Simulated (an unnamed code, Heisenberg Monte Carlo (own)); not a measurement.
# From J_ij to an ordering temperature, by hand: EuTiO3

Given the computed couplings of EuTiO3, work out by hand what they imply, and check the program's own numbers.

Program: the unnamed code. Level of theory: PBE with U = 6 eV on Eu f and U = 3 eV on Ti d; plane-wave spin-polarised DFT, collinear, default PAW files, exchange couplings from one run's states. Results are calculated unless marked as measured.

### Step 1. Set-up

Symmetry: I4/mcm, No. 140, tetragonal system. The conventional cell has a = 5.481 Å, b = 5.481 Å, c = 7.876 Å, α = 90.00°, β = 90.00°, γ = 90.00°. Nearest to Eu lie 12 O at 2.54 to 3.00 Å. Nearest to Ti lie 6 O at 1.97 Å. Nearest to O lie 2 Ti at 1.97 Å and 4 Eu at 2.74 Å. O has 2 Ti at 1.97 Å and 4 Eu at 2.54 to 3.00 Å nearest. Farther neighbours and most contacts between anions are not listed.

### Step 2. What the run gave

input.yaml reads:

```yaml
crystal:
  lattice:
    - [-2.7405479352, 2.7405479352, 3.938183685]
    - [2.7405479352, -2.7405479352, 3.938183685]
    - [2.7405479352, 2.7405479352, -3.938183685]
  atoms:
    - { symbol: Eu, position: [0.75, 0.25, 0.5], spin: 6.7 }
    - { symbol: Eu, position: [0.25, 0.75, 0.5], spin: 6.7 }
    - { symbol: Ti, position: [0.0, 0.0, 0.0] }
    - { symbol: Ti, position: [0.5, 0.5, 0.0] }
    - { symbol: O, position: [0.75, 0.75, 0.0] }
    - { symbol: O, position: [0.25, 0.25, 0.0] }
    - { symbol: O, position: [0.20793427, 0.70793427, 0.91586854] }
    - { symbol: O, position: [0.79206573, 0.29206573, 0.08413146] }
    - { symbol: O, position: [0.70793427, 0.79206573, 0.5] }
    - { symbol: O, position: [0.29206573, 0.20793427, 0.5] }
magnetization:
  spin_polarized: true
kpoints:
  mp_grid: { grid: [8, 8, 8] }
  band_path:
    path:
      - [0.0, 0.0, 0.0]
      - [0.0, 0.0, 0.5]
      - [0.25, 0.25, 0.25]
      - [0.0, 0.5, 0.0]
      - [0.0, 0.0, 0.0]
      - [0.5, 0.5, -0.5]
      - [0.3710661905, 0.6289338095, -0.3710661905]
    npoints: 11
hamiltonian:
  xc: pbe
  hubbard:
    sites:
      - { species: Eu, l: f, u_eff: 6.0, starting_ns: occupation_matrices }
      - { species: Ti, l: d, u_eff: 3.0, starting_ns: occupation_matrices }
scf:
  occupations: { method: fermi_dirac, width: 0.05 }
  lower_state_search: "off"
output:
  write_bands: true
  eigenstates:
    nscf_kmesh: { grid: [8, 8, 8] }
    top_band: c141
    exchange_couplings: { magnetic: [{ species: Eu }] }
checkpoint:
  read: ground.run
```

Launch:

```
> dft run input.yaml --threads 4 --pin off --max-ram 15360MiB --backend cpu --events-out ev --progress --plain --runs-dir out
```

Numbers of over 12 decimals in the logs are rounded to 6 here.

The program printed:

```text
[...]
k-point 1 ↑: bands = [... 43 lower, 12.8232, 12.8627, 12.9030, 12.9133, 12.9231, 12.9783, 13.0408, 13.0815, ... 14 higher]
  k-point 2 ↑: bands = [... 43 lower, 12.7541, 12.7766, 12.8458, 12.8588, 12.8714, 12.9566, 12.9630, 12.9997, ... 14 higher]
  k-point 58 ↓: bands = [... 43 lower, 15.4967, 15.8133, 15.8133, 16.4362, 16.7063, 18.0136, 18.7821, 19.0008, ... 14 higher]
Occupation matrices written to <dir>
[key lines of the parts left out:]
SCF converged after 12 iterations
Magnetization: 14.0000 μB (54.0000 up, 40.0000 down)
Free energy (F): -25947.382196 eV
Fermi energy:    13.639063 eV
```

It took 22 min on 4 threads of Arm Neoverse V2, shared host; peak memory 4.7 GiB.

This run about the ferromagnetic state, at constrained moments, gave the couplings below. The convention is E = −Σ J_ij e_i·e_j over ordered pairs of unit vectors, so every pair counts twice and J > 0 favours parallel moments. The Eu atoms that carry the moments see the same couplings, so one of them stands for all; s is +1 for neighbours whose moment is parallel in this state and −1 for opposed ones.

| distance (Å) | neighbours z | s | J (meV) |
| --- | --- | --- | --- |
| 3.88 | 4 | +1 | 0.263 |
| 3.94 | 2 | +1 | 0.0312 |
| 5.48 | 4 | +1 | 0.11 |
| 5.53 | 8 | +1 | 0.122 |
| 6.75 | 8 | +1 | 0.0024 |

Shells beyond 6.75 Å are left out: from this cut on the running sum stays, over the next shells, within 2.5 % of the sum out to 11.7 Å, so closeness to the program's value is partly built in; the exercise shows the formula.

### Step 3. Mean-field temperature

Replace the neighbours of one spin by their thermal mean, ⟨e_j⟩ = s_j m ẑ. Since each pair enters the energy twice, the spin feels E = −h e_z with h = 2 J₀ m and J₀ = Σ z s J. A classical unit vector in this field has m = L(h/k_BT), and the Langevin function starts as L(x) ≈ x/3. A solution with m ≠ 0 first appears where 2 J₀/(3 k_BT) = 1.

| distance (Å) | z × s × J | term (meV) | running J₀ (meV) | 2 J₀/3k_B (K) |
| --- | --- | --- | --- | --- |
| 3.88 | 4 × (+1) × (0.263) | 1.05 | 1.05 | 8.14 |
| 3.94 | 2 × (+1) × (0.0312) | 0.0624 | 1.11 | 8.62 |
| 5.48 | 4 × (+1) × (0.11) | 0.44 | 1.55 | 12.0 |
| 5.53 | 8 × (+1) × (0.122) | 0.976 | 2.53 | 19.6 |
| 6.75 | 8 × (+1) × (0.0024) | 0.0192 | 2.55 | 19.7 |

With k_B = 0.08617 meV/K: T = 2 × 2.550 / (3 × 0.08617) = 19.7 K. The program, summing all shells, gives 20.2 K.

### Step 4. What came out

```yaml
j0_from_the_table: 2.55 meV
mean_field_temperature_by_hand: 19.7 K
mean_field_temperature_of_the_program: 20.2 K
```

**Reading.** The table gives J₀ = 2.55 meV and a mean-field temperature of 19.7 K, 2.4 % from the program's value. Summed by distance, the neighbours at 3.88 Å support the order most, with 1.05 meV. Fluctuations lower the estimate: 16.2 K by Tyablikov, 15.6 K by Monte Carlo (own code), smoothed heat-capacity peak and 17.0 K by its susceptibility peak, against 20.2 K in mean field. The measured 5.7 K (Neel temperature; “Structural and magnetic phase transitions in EuTi1-xNbxO3” (2015, arxiv:1505.05528)) is not set against the computed temperatures: the state computed is of another kind than the measured one, or its couplings lead away from it.

**Limits.** This exercise is set only for crystals whose listed pairs give the program's mean-field value within 4 %, so that agreement is no test of the method. Temperatures are for classical spins of fixed length. Couplings of f moments are uncertain: rigid ones can be several times the constrained ones, and both can miss. The cell is a computed entry of a database, at its computed volume; whether it is the phase that this substance takes at low temperature was not checked, so the results belong to this structure alone. The program's own search for lower states was off in the run that this rests on. The 4f shell is half filled, so it carries no orbital moment to first order.

[Logs and program files are shortened in this print: banners, set-up blocks, solver, clock and traceback lines can be left out without a mark of their own.]

[Logs are printed without paths, hosts, clocks, repeated set-up lines and the standing remarks that a program may print on its own settings, such as how far it seeks lower states.]

[Hosts, paths, dates, database ids (printed as entryN), source tags and the programs' standing remarks are cut or masked in the printed files.]

[Where a cell is said to come from a database of computed structures, the database is the Materials Project.]
